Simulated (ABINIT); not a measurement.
# AlAs (F-43m): a self-consistent loop beyond G0W0, cycle by cycle, part 2 of 3

Wanted: G0W0 and self-consistent gaps of AlAs (F-43m), with the cost of the cycles.

ABINIT 10.8.3; LDA and many-body steps on it, plane waves. Known limits of the many-body steps: not at the basis limit; exchange with frozen shells missing; no spin-orbit coupling; coarse k mesh.

So far. Step 5 (evGW0, cycle 1): Against G0W0 in ABINIT (4×4×4 mesh, 39 bands, screening to 106.1 eV, Godby-Needs plasmon pole), the gap moves by +0.223 eV. This first cycle still uses the starting levels; it takes the full correction, at all points of the mesh, and its linearised value is 2.200 eV. Step 6 (evGW0, cycle 2): Against the cycle before, the gap moves by −0.109 eV.

### 7. evGW0, cycle 3

Level of this step: evGW0 on LDA, plane waves, norm-conserving pseudopotentials (ABINIT).

Contents of run.abi:

```
acell 3*1.0 Angstrom
rprim 
  0.000000000000 2.830400000000 2.830400000000
  2.830400000000 0.000000000000 2.830400000000
  2.830400000000 2.830400000000 -0.000000000000
ntypat 2
znucl 13 33
natom 2
typat 1 2
xred 
  0.000000000000 0.000000000000 0.000000000000
  0.250000000000 0.250000000000 0.250000000000
pp_dirpath "pseudos"
pseudos "Al.upf, As.upf"
ecut 34
ngkpt 4 4 4
nshiftk 1
shiftk 0 0 0
kptopt 1
chksymbreak 0
istwfk *1
occopt 1
irdwfk 1
optdriver 4
nband 39
gwcalctyp 10
ecutsigx 34
symsigma 1
nkptgw 8
kptgw 
  0.0000000000 0.0000000000 0.0000000000
  0.2500000000 0.0000000000 0.0000000000
  0.5000000000 0.0000000000 0.0000000000
  0.2500000000 0.2500000000 0.0000000000
  0.5000000000 0.2500000000 0.0000000000
  -0.2500000000 0.2500000000 0.0000000000
  0.5000000000 0.5000000000 0.0000000000
  -0.2500000000 0.5000000000 0.2500000000
bdgw 
  1 13
  1 13
  1 13
  1 13
  1 13
  1 13
  1 13
  1 13
ecuteps 3.9
irdscr 1
ppmodel 1
irdqps 1
indata_prefix "in"
outdata_prefix "out"
tmpdata_prefix "tmp"
```

On the command line:

```sh
OMP_NUM_THREADS=1 mpirun -n 4 abinit run.abi > log
```

The log of the run:

```text
.Version 10.8.3 of ABINIT. v10.8.2 released Aug 2026.

 Symmetries : space group F-4 3 m (#216); Bravais cF (face-center cubic)
[... echo of the input left out ...]
== DATASET  1 ==================================================================
-   mpi_nproc: 4, omp_nthreads: 1 (-1 if OMP is not activated)

--- !DatasetInfo
iteration_state: {dtset: 1, }
dimensions: {natom: 2, nkpt: 8, mband: 39, nsppol: 1, nspinor: 1, nspden: 1, mpw: 2914, }
cutoff_energies: {ecut:  34.0, pawecutdg:  -1.0, }
[...]
.  kptgw no:  3; Maximum DeltaE = (   0.152   0.061) for band index:  2
[...]
.  kptgw no:  7; Maximum DeltaE = (   0.130   0.146) for band index:  5
.  kptgw no:  8; Maximum DeltaE = (   0.121   0.070) for band index:  1

== END DATASET(S) ==============================================================
================================================================================

 -outvars: echo values of variables after computation  --------
           etotal      0.0000000000E+00
            nband          39
             nkpt           8
          spgroup         216
 [... the other variables as echoed above ...]

 Calculation completed.
```

Wall time 20 s (4 MPI ranks of Arm Neoverse V2, shared host); peak memory 0.87 GiB; 79 s of CPU time.

This step gave:

```yaml
quasiparticle_gap_on_the_mesh: 2.325 eV
gap_of_the_density_functional_on_the_mesh: 1.351 eV
k_of_the_valence_top: 0, 0, 0
k_of_the_conduction_bottom: 0.5, 0.5, 0
least_direct_quasiparticle_gap_on_the_computed_points: 3.019 eV
```

Against the cycle before, the gap moves by +0.011 eV.

### 8. evGW0, cycle 4

run.abi is that of step 7.

The log of the run:

```text
.Version 10.8.3 of ABINIT. v10.8.2 released Aug 2026.

 Symmetries : space group F-4 3 m (#216); Bravais cF (face-center cubic)
[... echo of the input left out ...]
== DATASET  1 ==================================================================
-   mpi_nproc: 4, omp_nthreads: 1 (-1 if OMP is not activated)

--- !DatasetInfo
iteration_state: {dtset: 1, }
dimensions: {natom: 2, nkpt: 8, mband: 39, nsppol: 1, nspinor: 1, nspden: 1, mpw: 2914, }
cutoff_energies: {ecut:  34.0, pawecutdg:  -1.0, }
[...]
.  kptgw no:  3; Maximum DeltaE = (  -0.049   0.072) for band index:  4
[...]
.  kptgw no:  7; Maximum DeltaE = (   0.003   0.110) for band index:  1
.  kptgw no:  8; Maximum DeltaE = (  -0.069   0.053) for band index:  4

== END DATASET(S) ==============================================================
================================================================================

 -outvars: echo values of variables after computation  --------
           etotal      0.0000000000E+00
            nband          39
             nkpt           8
          spgroup         216
 [... the other variables as echoed above ...]

 Calculation completed.
```

It took 20 s on 4 MPI ranks; peak memory 0.87 GiB; 81 s of CPU time.

Numbers from this step:

* quasiparticle gap on the mesh: 2.323 eV
* gap of the density functional on the mesh: 1.351 eV
* k of the valence top: 0, 0, 0
* k of the conduction bottom: 0.5, 0.5, 0
* least direct quasiparticle gap on the computed points: 3.016 eV

Against the cycle before, the gap moves by −0.002 eV.

### 9. Screening, 4×4×4 mesh, 39 bands, screening to 106.1 eV

This step: RPA screening on LDA, plane waves, norm-conserving pseudopotentials.

Contents of run.abi:

```
acell 3*1.0 Angstrom
rprim 
  0.000000000000 2.830400000000 2.830400000000
  2.830400000000 0.000000000000 2.830400000000
  2.830400000000 2.830400000000 -0.000000000000
ntypat 2
znucl 13 33
natom 2
typat 1 2
xred 
  0.000000000000 0.000000000000 0.000000000000
  0.250000000000 0.250000000000 0.250000000000
pp_dirpath "pseudos"
pseudos "Al.upf, As.upf"
ecut 34
ngkpt 4 4 4
nshiftk 1
shiftk 0 0 0
kptopt 1
chksymbreak 0
istwfk *1
occopt 1
irdwfk 1
optdriver 3
nband 39
ecuteps 3.9
inclvkb 2
awtr 1
symchi 1
gwcalctyp 10
mbpt_sciss 1.142 eV
nqptdm 1
qptdm 
  0 0 0
indata_prefix "in"
outdata_prefix "out"
tmpdata_prefix "tmp"
```

The log of the run:

```text
.Version 10.8.3 of ABINIT. v10.8.2 released Aug 2026.

 Symmetries : space group F-4 3 m (#216); Bravais cF (face-center cubic)
[... echo of the input left out ...]
== DATASET  1 ==================================================================
-   mpi_nproc: 4, omp_nthreads: 1 (-1 if OMP is not activated)

--- !DatasetInfo
iteration_state: {dtset: 1, }
dimensions: {natom: 2, nkpt: 8, mband: 39, nsppol: 1, nspinor: 1, nspden: 1, mpw: 2914, }
cutoff_energies: {ecut:  34.0, pawecutdg:  -1.0, }
electrons: {nelect:   1.80000000E+01, charge:   0.00000000E+00, occopt:   1.00000000E+00, tsmear:   1.00000000E-02, }

 SCREENING: Calculation of the susceptibility and dielectric matrices

 Based on a program developped by R.W. Godby, V. Olevano, G. Onida, and L. Reining.
 Incorporated in ABINIT by V. Olevano, G.-M. Rignanese, and M. Torrent.
.Using double precision arithmetic ; gwpc =  8

[... cell and pseudopotentials left out ...]
--------------------------------------------------------------------------------

 ==== K-mesh for the wavefunctions ====
 Number of points in the irreducible wedge :     8
[... list of points left out ...]
 Together with 24 symmetry operations and time-reversal symmetry
 yields    64 points in the full Brillouin Zone.

 ==== Q-mesh for the screening function ====
 Number of points in the irreducible wedge :     8
[... list of points left out ...]
 Together with 24 symmetry operations and time-reversal symmetry
 yields    64 points in the full Brillouin Zone.

 setmesh: FFT mesh size selected  =    27x   27x   27
          total number of points  =        19683

 vcoul_init : cutoff-mode = AUXILIARY_FUNCTION
 q-points for optical limit:   1
     1)      0.000010    0.000020    0.000030

 Dielectric matrix will be calculated only for some
 selected q points provided by the user through the input variables
 nqptdm and qptdm

- screening: taking advantage of time-reversal symmetry
- Maximum band index for partially occupied states nbvw = 9
- Remaining bands to be divided among processors   nbcw = 30
- Number of bands treated by each node ~7

 rdqps: reading QP wavefunctions of the previous step
        looking for file in_QPS
 file not found, 1st iteration initialized with KS eigenelements

 screening : performing a first self-consistency
 update of the energies in W by a scissor operator
 applying a scissor operator of [eV] :   1.142

 Number of electrons calculated from density =   18.0000; Expected =   18.0000
 average of density, n =  0.058817
 r_s =    1.5952
 omega_plasma =   23.3941 [eV]

 calculating chi0 at frequencies [eV] :
  1    0.000000E+00    0.000000E+00
  2    0.000000E+00    2.339413E+01

--------------------------------------------------------------------------------
  q-point number  1        q = ( 0.000000, 0.000000, 0.000000) [r.l.u.]
--------------------------------------------------------------------------------
[... chi0 elements left out ...]
 For q-point:  0.000010 0.000020 0.000030
  dielectric constant =  12.1316
  dielectric constant without local fields =  13.4016

  Average fulfillment of the sum rule on Im[epsilon] for q-point    1 :     39.75  [%]
[... wings left out ...]
== END DATASET(S) ==============================================================
================================================================================

 -outvars: echo values of variables after computation  --------
           etotal      0.0000000000E+00
            nband          39
             nkpt           8
          spgroup         216
 [... the other variables as echoed above ...]

 Calculation completed.
```

Elapsed: 2.8 s, on 4 MPI ranks; peak memory 0.13 GiB; 11 s of CPU time.

This step gave:

```yaml
eps_infinity_with_local_fields_on_this_mesh_along_the_program_s_q_direction: 12.13
the_same_without_local_fields: 13.40
plasma_frequency: 23.39 eV
plane_waves_in_the_screening_matrix: 113
```

This screening uses the functional's bands under a rigid shift, the mean opening of the cycle before.

### 10. Screening, 4×4×4 mesh, 39 bands, screening to 106.1 eV

This step: RPA screening on LDA from quasiparticle energies, plane waves, norm-conserving pseudopotentials.

run.abi, as its differences from that of step 9:

```diff
@@ -29,7 +29,13 @@
 symchi 1
+irdqps 1
 gwcalctyp 10
-mbpt_sciss 1.142 eV
-nqptdm 1
+nqptdm 7
 qptdm 
-  0 0 0
+  0.2500000000 0.0000000000 0.0000000000
+  0.5000000000 0.0000000000 0.0000000000
+  0.2500000000 0.2500000000 0.0000000000
+  0.5000000000 0.2500000000 0.0000000000
+  -0.2500000000 0.2500000000 0.0000000000
+  0.5000000000 0.5000000000 0.0000000000
+  -0.2500000000 0.5000000000 0.2500000000
 indata_prefix "in"
```

Contents of mrgscr.stdin:

```
2
merged
q0_SCR
out_SCR
1
```

On the command line:

```sh
OMP_NUM_THREADS=1 mpirun -n 4 abinit run.abi > log; mrgscr < mrgscr.stdin
```

The log of the run:

```text
.Version 10.8.3 of ABINIT. v10.8.2 released Aug 2026.

 Symmetries : space group F-4 3 m (#216); Bravais cF (face-center cubic)
[... echo of the input left out ...]
== DATASET  1 ==================================================================
-   mpi_nproc: 4, omp_nthreads: 1 (-1 if OMP is not activated)

--- !DatasetInfo
iteration_state: {dtset: 1, }
dimensions: {natom: 2, nkpt: 8, mband: 39, nsppol: 1, nspinor: 1, nspden: 1, mpw: 2914, }
cutoff_energies: {ecut:  34.0, pawecutdg:  -1.0, }
[...]
q-point number  1        q = ( 0.250000, 0.000000, 0.000000) [r.l.u.]
--------------------------------------------------------------------------------
[... chi0 elements left out ...]
  Average fulfillment of the sum rule on Im[epsilon] for q-point    2 :     52.81  [%]

--------------------------------------------------------------------------------
  q-point number  2        q = ( 0.500000, 0.000000, 0.000000) [r.l.u.]
--------------------------------------------------------------------------------
[... chi0 elements left out ...]
  Average fulfillment of the sum rule on Im[epsilon] for q-point    3 :     46.40  [%]

 [... 5 further q-points ...]
```

Elapsed: 5.4 s, on 4 MPI ranks; peak memory 0.45 GiB.

This step gave:

```
plasma frequency                    : 23.39 eV
plane waves in the screening matrix : 113
```

This screening reads the quasiparticle levels of the cycle before.

### 11. evGW, cycle 1

This step: evGW on LDA, plane waves, norm-conserving pseudopotentials.

run.abi, as its differences from that of step 10:

```diff
@@ -23,12 +23,10 @@
 irdwfk 1
-optdriver 3
+optdriver 4
 nband 39
-ecuteps 3.9
-inclvkb 2
-awtr 1
-symchi 1
-irdqps 1
 gwcalctyp 10
-nqptdm 7
-qptdm 
+ecutsigx 34
+symsigma 1
+nkptgw 8
+kptgw 
+  0.0000000000 0.0000000000 0.0000000000
   0.2500000000 0.0000000000 0.0000000000
@@ -40,2 +38,15 @@
   -0.2500000000 0.5000000000 0.2500000000
+bdgw 
+  1 13
+  1 13
+  1 13
+  1 13
+  1 13
+  1 13
+  1 13
+  1 13
+ecuteps 3.9
+irdscr 1
+ppmodel 1
+irdqps 1
 indata_prefix "in"
```

On the command line:

```sh
OMP_NUM_THREADS=1 mpirun -n 4 abinit run.abi > log
```

The log of the run:

```text
.Version 10.8.3 of ABINIT. v10.8.2 released Aug 2026.

 Symmetries : space group F-4 3 m (#216); Bravais cF (face-center cubic)
[... echo of the input left out ...]
== DATASET  1 ==================================================================
-   mpi_nproc: 4, omp_nthreads: 1 (-1 if OMP is not activated)

--- !DatasetInfo
iteration_state: {dtset: 1, }
dimensions: {natom: 2, nkpt: 8, mband: 39, nsppol: 1, nspinor: 1, nspden: 1, mpw: 2914, }
cutoff_energies: {ecut:  34.0, pawecutdg:  -1.0, }
[...]
.  kptgw no:  3; Maximum DeltaE = (  -0.225  -0.002) for band index:  6
[...]
.  kptgw no:  7; Maximum DeltaE = (  -0.224  -0.015) for band index:  6
.  kptgw no:  8; Maximum DeltaE = (  -0.253   0.001) for band index:  6

== END DATASET(S) ==============================================================
================================================================================

 -outvars: echo values of variables after computation  --------
           etotal      0.0000000000E+00
            nband          39
             nkpt           8
          spgroup         216
 [... the other variables as echoed above ...]

 Calculation completed.
```

Elapsed: 20 s, on 4 MPI ranks; peak memory 0.87 GiB; 80 s of CPU time.

Numbers from this step:

```
quasiparticle gap on the mesh                         : 2.481 eV
gap of the density functional on the mesh             : 1.351 eV
k of the valence top                                  : 0, 0, 0
k of the conduction bottom                            : 0.5, 0.5, 0
least direct quasiparticle gap on the computed points : 3.167 eV
```

Against G0W0 in ABINIT (4×4×4 mesh, 39 bands, screening to 106.1 eV, Godby-Needs plasmon pole), the gap moves by +0.281 eV.

### 12. Screening, 4×4×4 mesh, 39 bands, screening to 106.1 eV

This step: RPA screening on LDA, plane waves, norm-conserving pseudopotentials.

Contents of run.abi:

```
acell 3*1.0 Angstrom
rprim 
  0.000000000000 2.830400000000 2.830400000000
  2.830400000000 0.000000000000 2.830400000000
  2.830400000000 2.830400000000 -0.000000000000
ntypat 2
znucl 13 33
natom 2
typat 1 2
xred 
  0.000000000000 0.000000000000 0.000000000000
  0.250000000000 0.250000000000 0.250000000000
pp_dirpath "pseudos"
pseudos "Al.upf, As.upf"
ecut 34
ngkpt 4 4 4
nshiftk 1
shiftk 0 0 0
kptopt 1
chksymbreak 0
istwfk *1
occopt 1
irdwfk 1
optdriver 3
nband 39
ecuteps 3.9
inclvkb 2
awtr 1
symchi 1
gwcalctyp 10
mbpt_sciss 1.319 eV
nqptdm 1
qptdm 
  0 0 0
indata_prefix "in"
outdata_prefix "out"
tmpdata_prefix "tmp"
```

The log of the run:

```text
.Version 10.8.3 of ABINIT. v10.8.2 released Aug 2026.

 Symmetries : space group F-4 3 m (#216); Bravais cF (face-center cubic)
[... echo of the input left out ...]
== DATASET  1 ==================================================================
-   mpi_nproc: 4, omp_nthreads: 1 (-1 if OMP is not activated)

--- !DatasetInfo
iteration_state: {dtset: 1, }
dimensions: {natom: 2, nkpt: 8, mband: 39, nsppol: 1, nspinor: 1, nspden: 1, mpw: 2914, }
cutoff_energies: {ecut:  34.0, pawecutdg:  -1.0, }
[...]
[... chi0 elements left out ...]
 For q-point:  0.000010 0.000020 0.000030
  dielectric constant =  11.7368
  dielectric constant without local fields =  12.9410

  Average fulfillment of the sum rule on Im[epsilon] for q-point    1 :     40.04  [%]
[... wings left out ...]
== END DATASET(S) ==============================================================
================================================================================

 -outvars: echo values of variables after computation  --------
           etotal      0.0000000000E+00
            nband          39
             nkpt           8
          spgroup         216
 [... the other variables as echoed above ...]

 Calculation completed.
```

The job ended after 2.8 s (4 MPI ranks; peak memory 0.12 GiB).

This step gave:

| Item | Value |
| --- | --- |
| ε∞ with local fields, on this mesh, along the program's q direction | 11.74 |
| the same without local fields | 12.94 |
| plasma frequency | 23.39 eV |
| plane waves in the screening matrix | 113 |

This screening uses the functional's bands under a rigid shift, the mean opening of the cycle before.

### 13. Screening, 4×4×4 mesh, 39 bands, screening to 106.1 eV

This step: RPA screening on LDA from quasiparticle energies, plane waves, norm-conserving pseudopotentials.

run.abi, as its differences from that of step 12:

```diff
@@ -29,7 +29,13 @@
 symchi 1
+irdqps 1
 gwcalctyp 10
-mbpt_sciss 1.319 eV
-nqptdm 1
+nqptdm 7
 qptdm 
-  0 0 0
+  0.2500000000 0.0000000000 0.0000000000
+  0.5000000000 0.0000000000 0.0000000000
+  0.2500000000 0.2500000000 0.0000000000
+  0.5000000000 0.2500000000 0.0000000000
+  -0.2500000000 0.2500000000 0.0000000000
+  0.5000000000 0.5000000000 0.0000000000
+  -0.2500000000 0.5000000000 0.2500000000
 indata_prefix "in"
```

mrgscr.stdin is that of step 10.

On the command line:

```sh
OMP_NUM_THREADS=1 mpirun -n 4 abinit run.abi > log; mrgscr < mrgscr.stdin
```

The log of the run:

```text
.Version 10.8.3 of ABINIT. v10.8.2 released Aug 2026.

 Symmetries : space group F-4 3 m (#216); Bravais cF (face-center cubic)
[... echo of the input left out ...]
== DATASET  1 ==================================================================
-   mpi_nproc: 4, omp_nthreads: 1 (-1 if OMP is not activated)

--- !DatasetInfo
iteration_state: {dtset: 1, }
dimensions: {natom: 2, nkpt: 8, mband: 39, nsppol: 1, nspinor: 1, nspden: 1, mpw: 2914, }
cutoff_energies: {ecut:  34.0, pawecutdg:  -1.0, }
[...]
q-point number  1        q = ( 0.250000, 0.000000, 0.000000) [r.l.u.]
--------------------------------------------------------------------------------
[... chi0 elements left out ...]
  Average fulfillment of the sum rule on Im[epsilon] for q-point    2 :     53.71  [%]

--------------------------------------------------------------------------------
  q-point number  2        q = ( 0.500000, 0.000000, 0.000000) [r.l.u.]
--------------------------------------------------------------------------------
[... chi0 elements left out ...]
  Average fulfillment of the sum rule on Im[epsilon] for q-point    3 :     46.94  [%]

 [... 5 further q-points ...]
```

The job ended after 5.3 s (4 MPI ranks; peak memory 0.45 GiB; 21 s of CPU time).

This step gave:

| Quantity | Value |
| --- | --- |
| plasma frequency | 23.39 eV |
| plane waves in the screening matrix | 113 |

This screening reads the quasiparticle levels of the cycle before.

### 14. evGW, cycle 2

This step: evGW on LDA, plane waves, norm-conserving pseudopotentials.

run.abi, as its differences from that of step 13:

```diff
@@ -23,12 +23,10 @@
 irdwfk 1
-optdriver 3
+optdriver 4
 nband 39
-ecuteps 3.9
-inclvkb 2
-awtr 1
-symchi 1
-irdqps 1
 gwcalctyp 10
-nqptdm 7
-qptdm 
+ecutsigx 34
+symsigma 1
+nkptgw 8
+kptgw 
+  0.0000000000 0.0000000000 0.0000000000
   0.2500000000 0.0000000000 0.0000000000
@@ -40,2 +38,15 @@
   -0.2500000000 0.5000000000 0.2500000000
+bdgw 
+  1 13
+  1 13
+  1 13
+  1 13
+  1 13
+  1 13
+  1 13
+  1 13
+ecuteps 3.9
+irdscr 1
+ppmodel 1
+irdqps 1
 indata_prefix "in"
```

On the command line:

```sh
OMP_NUM_THREADS=1 mpirun -n 4 abinit run.abi > log
```

The log of the run:

```text
.Version 10.8.3 of ABINIT. v10.8.2 released Aug 2026.

 Symmetries : space group F-4 3 m (#216); Bravais cF (face-center cubic)
[... echo of the input left out ...]
== DATASET  1 ==================================================================
-   mpi_nproc: 4, omp_nthreads: 1 (-1 if OMP is not activated)

--- !DatasetInfo
iteration_state: {dtset: 1, }
dimensions: {natom: 2, nkpt: 8, mband: 39, nsppol: 1, nspinor: 1, nspden: 1, mpw: 2914, }
cutoff_energies: {ecut:  34.0, pawecutdg:  -1.0, }
[...]
.  kptgw no:  3; Maximum DeltaE = (  -0.111   0.062) for band index:  4
[...]
.  kptgw no:  7; Maximum DeltaE = (  -0.167   0.073) for band index:  4
.  kptgw no:  8; Maximum DeltaE = (  -0.177   0.084) for band index:  5

== END DATASET(S) ==============================================================
================================================================================

 -outvars: echo values of variables after computation  --------
           etotal      0.0000000000E+00
            nband          39
             nkpt           8
          spgroup         216
 [... the other variables as echoed above ...]

 Calculation completed.
```

The job ended after 20 s (4 MPI ranks; peak memory 0.87 GiB; 80 s of CPU time).

This step gave:

* quasiparticle gap on the mesh: 2.499 eV
* gap of the density functional on the mesh: 1.351 eV
* k of the valence top: 0, 0, 0
* k of the conduction bottom: 0.5, 0.5, 0
* least direct quasiparticle gap on the computed points: 3.183 eV

Against the cycle before, the gap moves by +0.018 eV.

[end of part 2 of 3]

[Paths, hosts, dates, memory and timing lines, banners, echoed tables and standing remarks are left out of the program output.]

[Logs are printed without paths, hosts, clocks, repeated set-up lines and the standing remarks that a program may print on its own settings, such as how far it seeks lower states.]

[Runs of the session that timed out or met a known fault of the program may be left out.]

[Hosts, paths, dates, database ids (printed as entryN), source tags and the programs' standing remarks are cut or masked in the printed files.]

[G0W0 gaps are taken among the corrected bands and points alone; a level outside them can change the order at an edge.]

[Where the unnamed code stands beside ABINIT at settings called matched, ABINIT's density can come from a denser mesh and the files from another edition; pairs whose starting gaps differed by over 0.03 eV were left out, so agreement reads better than it is.]
